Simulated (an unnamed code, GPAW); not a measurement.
**SiS2 (model structure): what the settings do to the optical spectrum**

How far do the settings move the optical read-outs of SiS2 (model structure)? The structure is a model built here, which may or may not match a known phase. The cell is first relaxed with the unnamed code.

Program: GPAW 26.7.0. Level of theory: DFT, LDA, plane-wave PAW (GPAW data sets), scalar-relativistic, RPA, optical limit. Results are calculated unless marked as measured.

## Step 1: The structure

The cell holds 3 atoms: 2 S and 1 Si. Cell: a = 3.402 Å, b = 3.402 Å, c = 29.282 Å, α = 90.0°, β = 90.0°, γ = 90.0°. All Ge replaced by Si in a single layer of GeS2. Vacuum lies along c. The height across the vacuum is the one that the program set for its solve, not the one typed.

## Step 2: Relaxation

Spectra hang on bond lengths, so the cell is first brought to its minimum.

This step: DFT, LDA, plane-wave PAW, default files, scalar-relativistic, relaxation (unnamed code).

Input file input.yaml:

```yaml
crystal:
  lattice:
    - [3.40175097, 0.0, 0.0]
    - [0.0, 3.40175097, 0.0]
    - [0.0, 0.0, 18.80997154]
  atoms:
    - { symbol: S, position: [0.0, 0.0, 0.57286028] }
    - { symbol: S, position: [0.5, 0.5, 0.42713972] }
    - { symbol: Si, position: [0.0, 0.5, 0.5] }
  periodic: [true, true, false]
kpoints:
  mp_grid: { grid: [7, 7, 1] }
scf:
  occupations: { method: fermi_dirac, width: 0.05 }
hamiltonian:
  xc: lda
output:
  forces: true
  stress: true
relax:
  f_tol: 0.02
  max_steps: 50
  cell: {}
```

Launch:

```bash
$ dft run input.yaml --threads 1 --pin off --max-ram 4096MiB --backend cpu --events-out ev --progress --plain --runs-dir out
```

Numbers of over 12 decimals in the logs are rounded to 6 here.

Log:

```text
[...]
--- Relaxed structure (4 steps of the walk, 4 accepted, 1 SCFs on fresh bases) ---
  F+E_penalty+E_count = -2349.37615344 eV   max|allowed force component| = 1.527e-2 eV/Å   (the final SCF, on the basis selected at the relaxed cell)
  cell:  # Å, volume = 322.9574 Å³
    - [3.321026, 0, 0]
    - [0, 3.321026, 0.0]
    - [0, 0.0, 29.281999]
  atoms:
    - { symbol: S, position: [0, 0, 0.367166] }
    - { symbol: S, position: [0.5, 0.5, 0.275207] }
    - { symbol: Si, position: [0, 0.5, 0.321187] }
[key lines of the parts left out:]
SCF converged after 6 iterations
Free energy (F): -2349.376153 eV
Fermi energy:    -4.858008 eV
P = ½ c Tr σ = -0.0213 N/m
```

Run time: 13 s. Hardware: 1 thread of Arm Neoverse V2, shared host; peak memory 0.36 GiB.

With the open boundary the program solves in a cell lengthened to 29.3 Å along the normal; volumes below are of that cell.

The steps of the relaxation:

```tsv
step	energy less that of the first step (eV)	largest force component (eV/Å)	volume (Å³)
1	0.0000	0.6641	338.85
2	-0.0590	0.2421	329.14
3	-0.0691	0.0077	321.46
4	-0.0693	0.0152	322.96
5*	-0.0690	0.0153	322.96
```

Relaxation steps marked * repeat the geometry before them on a plane-wave basis chosen anew for their cell, so energy and pressure can jump there.

The run keeps the 8 symmetry operations that it works with, so distortions that break them were not tested.

```tsv
cell as run	before	after	change
a (Å)	3.402	3.321	-2.4 %
b (Å)	3.402	3.321	-2.4 %
```

The atoms that moved most (Å, along periodic axes as changes of fractional coordinates times the final cell, across vacuum about the mean position):

```tsv
atom	dx	dy	dz	length
S1	0.000	0.000	-0.024	0.024
S2	0.000	0.000	0.024	0.024
```

Final coordinates:

```xyz
3
Lattice="3.3210 0.0000 0.0000 0.0000 3.3210 0.0000 0.0000 0.0000 29.2820" Properties=species:S:1:pos:R:3
S     0.0000    0.0000   10.7514
S     1.6605    1.6605    8.0586
Si    0.0000    1.6605    9.4050
```

The relaxation ends with a largest force component of 0.015 eV/Å.

## Step 3: Ground state

The self-consistent density comes first; it also tells whether there is a gap, which decides the occupations and the need for a Drude term.

This step: DFT, LDA, plane-wave PAW (GPAW data sets), scalar-relativistic, ground state (GPAW 26.7.0).

The cell differs from the one that the last finished run ended in (c 29.282 → 18.810 Å).

Input file gs.py:

```python
from ase import Atoms
from ase.dft.bandgap import bandgap
from gpaw import GPAW, PW, FermiDirac

atoms = Atoms(['S', 'S', 'Si'],
              cell=[[3.321025982000, 0.000000000000, 0.000000000000],
                    [0.000000000000, 3.321025982000, 0.000000000000],
                    [0.000000000000, 0.000000000000, 18.809971540000]],
              scaled_positions=[[1.000000000000, 0.000000000000, 0.571577754700],
                                [0.500000000000, 0.500000000000, 0.428422245300],
                                [1.000000000000, 0.500000000000, 0.500000000000]],
              pbc=[True, True, False])
atoms.calc = GPAW(mode=PW(450), xc='LDA', kpts={'size': (7, 7, 1), 'gamma': True},
                  occupations=FermiDirac(0.05), maxiter=150, txt='gs.txt')
print('energy (eV)', atoms.get_potential_energy())
print('Fermi level (eV)', atoms.calc.get_fermi_level())
print('valence electrons', atoms.calc.get_number_of_electrons())
print('gap (eV)', bandgap(atoms.calc, output=None)[0])
print('direct gap (eV)', bandgap(atoms.calc, direct=True, output=None)[0])
atoms.calc.write('gs.gpw')
```

Launch:

```bash
$ OMP_NUM_THREADS=1 python gs.py
```

Log:

```text
__  _  _
 | _ |_)|_||  |
 |__||  | ||/\| - 26.7.0

Versions:
  Python: 3.12.14
  ASE:    3.29.0
  Numpy:  2.5.5
  Scipy:  1.18.1
  Libxc:  7.0.0

Input parameters:
  mode=PW(ecut=450.000000),
  kpts=MonkhorstPack(size=(7, 7, 1), gamma=True),
  maxiter=150,
  occupations=Occupations(name='fermi-dirac', width=0.05, fixmagmom=False),
  xc=XC(name='LDA')

Diagonalizing LCAO Hamiltonian
Converting LCAO to pw mode
[...]
|         10 |         3.646 |     0.000 |
|         11 |         3.646 |     0.000 |

Gap: 1.556 eV
Transition (v -> c):
  (s=0, k=3, n=7, [0.00, 0.43, 0.00]) -> (s=0, k=0, n=8, [0.00, 0.00, 0.00])
Direct/indirect transitions are different
Direct gap: 2.107 eV
Transition at: (s=0, k=0, n=7, [0.00, 0.00, 0.00])
vacuum-level: 3.022  # V

--- standard output ---
energy (eV) -16.917081
Fermi level (eV) -1.836518
valence electrons 16.0
gap (eV) 1.555995
direct gap (eV) 2.107135
[key lines of the parts left out:]
Converged in 11 steps
Free energy:     -16.917081
dipole moment: (-17.824790, -10.631055, -0.000010)  # |e|*Ang
```

Read-outs, printed or worked out from the files:

```
energy                 : -16.92 eV
Fermi energy           : -1.837 eV
gap on the k-mesh      : 1.556 eV
direct gap on the mesh : 2.107 eV
electrons              : 16
```

There is a gap, 1.56 eV on this mesh (points off the mesh can give less), so no carriers' term is needed.

## Step 4: Bands for the response

The response needs many more empty bands than the density does.

This step: DFT, LDA, plane-wave PAW (GPAW data sets), scalar-relativistic, bands at fixed density (GPAW 26.7.0).

Input file nscf.py:

```python
from ase.dft.bandgap import bandgap
from gpaw import GPAW, FermiDirac

calc = GPAW('gs.gpw').fixed_density(kpts={'size': (20, 20, 1), 'gamma': True}, nbands=50, convergence={'bands': 44},
                                    occupations=FermiDirac(0.001), txt='nscf.txt')
print('gap (eV)', bandgap(calc, output=None)[0])
print('direct gap (eV)', bandgap(calc, direct=True, output=None)[0])
print('top band over the Fermi level (eV)', min(calc.get_eigenvalues(kpt=k)[43] for k in range(len(calc.get_ibz_k_points()))) - calc.get_fermi_level())
calc.write('full.gpw', mode='all')
```

Launch:

```bash
$ OMP_NUM_THREADS=1 python nscf.py
```

Log:

```text
Diagonalizing LCAO Hamiltonian
Converting LCAO to pw mode
convergence criteria:
- Maximum integral of absolute [eigenst]ate change: 4e-08 eV^2 / valence electron
maximum number of iterations: 150

SCF iterations
|iter     |      energy | eigst |  dens |
|iter:   1||             | +3.64 |       |
|iter:   2||             | +2.27 |       |
|iter:   3||             | +1.24 |       |
[...]
|iter:  14||             | -6.57 |       |
|iter:  15||             | -7.05 |       |
|iter:  16||             | -7.42c|       |
SCF steps: 16
  __  _  _
 | _ |_)|_||  |
 |__||  | ||/\| - 26.7.0

Versions:
  Python: 3.12.14
  ASE:    3.29.0
  Numpy:  2.5.5
  Scipy:  1.18.1
  Libxc:  7.0.0

Input parameters:
  mode=PW(ecut=450.000000),
  convergence={'bands': 44},
  gpts=array([18, 18, 96]),
  kpts=MonkhorstPack(size=(20, 20, 1), gamma=True),
  maxiter=150,
  nbands=50,
  occupations=Occupations(name='fermi-dirac', width=0.001, fixmagmom=False),
  parallel={},
  xc=XC(name='LDA')

--- standard output ---
gap (eV) 1.521483
direct gap (eV) 2.107135
top band over the Fermi level (eV) 16.627279
```

Read-outs, printed or worked out from the files:

| Quantity | Value |
| --- | --- |
| gap on the k-mesh | 1.521 eV |

## Step 5: Dielectric function, RPA

Local fields let the induced charge screen the field inside the cell, which as a rule lowers ε, most along directions where the density is uneven.

This step: DFT, LDA, plane-wave PAW (GPAW data sets), scalar-relativistic, RPA, optical limit (GPAW 26.7.0).

Input file df.py:

```python
from gpaw.response.df import DielectricFunction

df = DielectricFunction('full.gpw', frequencies={'type': 'nonlinear', 'domega0': 0.03, 'omega2': 8},
                        ecut=30,
                        eta=0.05,
                        nbands=44,
                        truncation='2D',
                        txt='df.txt')
for direction in ['x', 'z']:
    df.get_polarizability(xc='RPA', direction=direction, filename=f'df_{direction}.csv')
```

Launch:

```bash
$ OMP_NUM_THREADS=1 python df.py
```

Log:

```text
Using integrator: PointIntegrator
NonLinearFrequencyDescriptor(from 0.000 to 35.755 eV, 419 points)
Nonperiodic BCs:  [False False  True]
Using integrator: PointIntegrator
NonLinearFrequencyDescriptor(from 0.000 to 35.755 eV, 419 points)
Nonperiodic BCs:  [False False  True]

Calculating chi0 body with:
    Ground state adapter containing:
    Number of spins: 1
    Number of kpoints: 400
    Number of irreducible kpoints: 121
    Number of completely occupied states: 8
    Number of partially occupied states: 8

    Linear response parametrization:
    q_c: [0.0, 0.0, 0.0]
[...]
Calculating chi0 optical extensions with:
    Ground state adapter containing:
    Number of spins: 1
    Number of kpoints: 400
    Number of irreducible kpoints: 121
    Number of completely occupied states: 8
    Number of partially occupied states: 8

    Linear response parametrization:
    Number of frequency points: 419
    Planewave cutoff: 30.0
    Number of bands: 44
    Number of planewaves: 89
    Broadening (eta): 0.05
Integrating chi0 head and wings.

Symmetries of q_c:
    Direct symmetries (Uq -> q): 4
    Indirect symmetries (TUq -> q): 4
In total 8 allowed symmetries.

121 groups of equivalent kpoints. 69.75% reduction.

Integral kind: spectral function wings
```

Numbers from this step:

| Quantity | Value |
| --- | --- |
| static polarisability along x | 1.921 Å |

The absorbance of the free sheet, E ∥ x has structure finer than the step of the table below, so its rows give means over 0.5 eV, whole bins alone (the curve runs from 0 to 16.5 eV). Peaks (eV: height): 5.47: 21.7, 5.87: 27.0, 6.87: 13.0, 8.15: 13.1, 8.83: 13.4.

Sum at mesh points, not converged in k; values under the direct gap are tails of Lorentzian lines. Absorbance of the free sheet, E ∥ x against photon energy; means over each step:

photon energy (eV), absorbance of the free sheet, E ∥ x (%) and a bar:
```
      0.5        0.0 
      1.0        0.0 
      1.5        0.0 
      2.0        0.0 
      2.5        0.1 
      3.0        0.3 
      3.5        0.3 
      4.0        0.9 #
      4.5        1.6 ###
      5.0        6.2 ##########
      5.5       18.1 ##############################
      6.0       17.9 ##############################
      6.5        9.9 ################
      7.0        9.7 ################
      7.5        8.7 ##############
      8.0       11.7 ###################
      8.5       10.0 #################
      9.0       12.0 ####################
      9.5       10.9 ##################
     10.0        8.6 ##############
     10.5        7.9 #############
     11.0        7.2 ############
     11.5        7.3 ############
     12.0        6.4 ###########
     12.5        5.9 ##########
     13.0        4.9 ########
     13.5        4.7 ########
     14.0        4.1 #######
     14.5        3.0 #####
     15.0        3.4 ######
     15.5        2.8 #####
     16.0        2.5 ####
```

## Step 6: Broadening, 0.5 eV

The broadening is typed; it stands in for lifetimes and for the finite mesh, and it sets peak heights.

Input file df.py:

```python
from gpaw.response.df import DielectricFunction

df = DielectricFunction('full.gpw', frequencies={'type': 'nonlinear', 'domega0': 0.03, 'omega2': 8},
                        ecut=30,
                        eta=0.5,
                        nbands=44,
                        truncation='2D',
                        txt='df.txt')
for direction in ['x']:
    df.get_polarizability(xc='RPA', direction=direction, filename=f'df_{direction}.csv')
```

Launch:

```bash
$ OMP_NUM_THREADS=1 python df.py
```

Log:

```text
Using integrator: PointIntegrator
NonLinearFrequencyDescriptor(from 0.000 to 35.755 eV, 419 points)
Nonperiodic BCs:  [False False  True]
Using integrator: PointIntegrator
NonLinearFrequencyDescriptor(from 0.000 to 35.755 eV, 419 points)
Nonperiodic BCs:  [False False  True]

Calculating chi0 body with:
    Ground state adapter containing:
    Number of spins: 1
    Number of kpoints: 400
    Number of irreducible kpoints: 121
    Number of completely occupied states: 8
    Number of partially occupied states: 8

    Linear response parametrization:
    q_c: [0.0, 0.0, 0.0]
[...]
Calculating chi0 optical extensions with:
    Ground state adapter containing:
    Number of spins: 1
    Number of kpoints: 400
    Number of irreducible kpoints: 121
    Number of completely occupied states: 8
    Number of partially occupied states: 8

    Linear response parametrization:
    Number of frequency points: 419
    Planewave cutoff: 30.0
    Number of bands: 44
    Number of planewaves: 89
    Broadening (eta): 0.5
Integrating chi0 head and wings.

Symmetries of q_c:
    Direct symmetries (Uq -> q): 4
    Indirect symmetries (TUq -> q): 4
In total 8 allowed symmetries.

121 groups of equivalent kpoints. 69.75% reduction.

Integral kind: spectral function wings
```

This step gave:

* static polarisability along x: 1.909 Å
* strongest absorbance peak: 5.821 eV
* peak absorbance: 13.57 %

The absorbance of the free sheet has structure finer than the step of the table below, so its rows give means over 0.5 eV, whole bins alone (the curve runs from 0 to 16.5 eV). Peaks (eV: height): base run 5.47: 21.7, 5.87: 27.0, 6.87: 13.0, 8.15: 13.1, 8.83: 13.4; broadening, 0.5 eV 5.82: 13.6.

The runs together. Table of absorbance of the free sheet by photon energy; means over each step:

```tsv
photon energy (eV)	base run (%)	broadening, 0.5 eV (%)
0.5	8.4e-4	0.00825
1.0	0.00337	0.0329
1.5	0.00855	0.0814
2.0	0.0304	0.172
2.5	0.127	0.332
3.0	0.250	0.579
3.5	0.260	0.988
4.0	0.864	1.84
4.5	1.58	3.61
5.0	6.20	7.31
5.5	18.1	12.1
6.0	17.9	13.0
6.5	9.90	11.0
7.0	9.69	9.79
7.5	8.65	9.53
8.0	11.7	10.1
8.5	10.00	10.3
9.0	12.0	10.4
9.5	10.9	9.89
10.0	8.61	8.89
10.5	7.87	8.02
11.0	7.18	7.51
11.5	7.33	7.10
12.0	6.40	6.54
12.5	5.91	5.96
13.0	4.90	5.33
13.5	4.69	4.85
14.0	4.11	4.35
14.5	3.04	3.85
15.0	3.42	3.57
15.5	2.82	3.25
16.0	2.52	2.96
```

The static polarisability goes from 1.92 to 1.91 Å.

## Step 7: Another setting tried

In this try the input is made faulty on purpose, to show what that does.

df.py, as its differences from that of step 6:

```diff
@@ -4,4 +4,4 @@
                         ecut=30,
-                        eta=0.5,
-                        nbands=44,
+                        eta=0.05,
+                        nbands=9,
                         truncation='2D',
```

Launch:

```bash
$ OMP_NUM_THREADS=1 python df.py
```

Log:

```text
Using integrator: PointIntegrator
NonLinearFrequencyDescriptor(from 0.000 to 19.447 eV, 324 points)
Nonperiodic BCs:  [False False  True]
Using integrator: PointIntegrator
NonLinearFrequencyDescriptor(from 0.000 to 19.447 eV, 324 points)
Nonperiodic BCs:  [False False  True]

Calculating chi0 body with:
    Ground state adapter containing:
    Number of spins: 1
    Number of kpoints: 400
    Number of irreducible kpoints: 121
    Number of completely occupied states: 8
    Number of partially occupied states: 8

    Linear response parametrization:
    q_c: [0.0, 0.0, 0.0]
    Number of frequency points: 324
    Planewave cutoff: 30.0
    Number of bands: 9
    Number of planewaves: 89
    Broadening (eta): 0.05

Integrating chi0 body.

Symmetries of q_c:
    Direct symmetries (Uq -> q): 4
    Indirect symmetries (TUq -> q): 4
In total 8 allowed symmetries.

121 groups of equivalent kpoints. 69.75% reduction.

Integral kind: spectral function

Calculating chi0 optical extensions with:
    Ground state adapter containing:
    Number of spins: 1
    Number of kpoints: 400
    Number of irreducible kpoints: 121
    Number of completely occupied states: 8
    Number of partially occupied states: 8

    Linear response parametrization:
    Number of frequency points: 324
    Planewave cutoff: 30.0
    Number of bands: 9
    Number of planewaves: 89
    Broadening (eta): 0.05
Integrating chi0 head and wings.

Symmetries of q_c:
    Direct symmetries (Uq -> q): 4
    Indirect symmetries (TUq -> q): 4
In total 8 allowed symmetries.

121 groups of equivalent kpoints. 69.75% reduction.

Integral kind: spectral function wings
```

The run finished. A setting was moved off its sound value on purpose, so it serves as a test and not as the result.

The fault put into the input: too few bands in the response.

The base run's input doesn't have this fault.

The static polarisability goes from 1.92 to 0.869 Å.

The absorbance of the free sheet has structure finer than the step of the table below, so its rows give means over 0.5 eV, whole bins alone (the curve runs from 0 to 16.5 eV). Peaks (eV: height): sound run 5.47: 21.7, 5.87: 27.0, 6.87: 13.0, 8.15: 13.1, 8.83: 13.4; this run 5.47: 17.1, 5.87: 25.0, 6.82: 12.2, 8.03: 4.45.

The runs together. The absorbance of the free sheet by photon energy; means over each step:

```tsv
photon energy (eV)	sound run (%)	this run (%)
0.5	8.4e-4	4.8e-4
1.0	0.00337	0.00195
1.5	0.00855	0.00507
2.0	0.0304	0.0235
2.5	0.127	0.0976
3.0	0.250	0.0730
3.5	0.260	0.101
4.0	0.864	0.688
4.5	1.58	0.936
5.0	6.20	2.53
5.5	18.1	13.7
6.0	17.9	14.6
6.5	9.90	7.41
7.0	9.69	6.03
7.5	8.65	2.04
8.0	11.7	3.26
8.5	10.00	1.20
9.0	12.0	0.324
9.5	10.9	0.145
10.0	8.61	0.107
10.5	7.87	0.148
11.0	7.18	0.434
11.5	7.33	0.192
12.0	6.40	0.0357
12.5	5.91	0.0263
13.0	4.90	0.0220
13.5	4.69	0.0192
14.0	4.11	0.0174
14.5	3.04	0.0221
15.0	3.42	0.0504
15.5	2.82	0.0554
16.0	2.52	0.0699
```

(Continued in part 2 of 2.)

[Machine, clock and banner lines and Python warnings are left out of the logs.]

[Logs are printed without paths, hosts, clocks, repeated set-up lines and the standing remarks that a program may print on its own settings, such as how far it seeks lower states.]

[Hosts, paths, dates, database ids (printed as entryN), source tags and the programs' standing remarks are cut or masked in the printed files.]
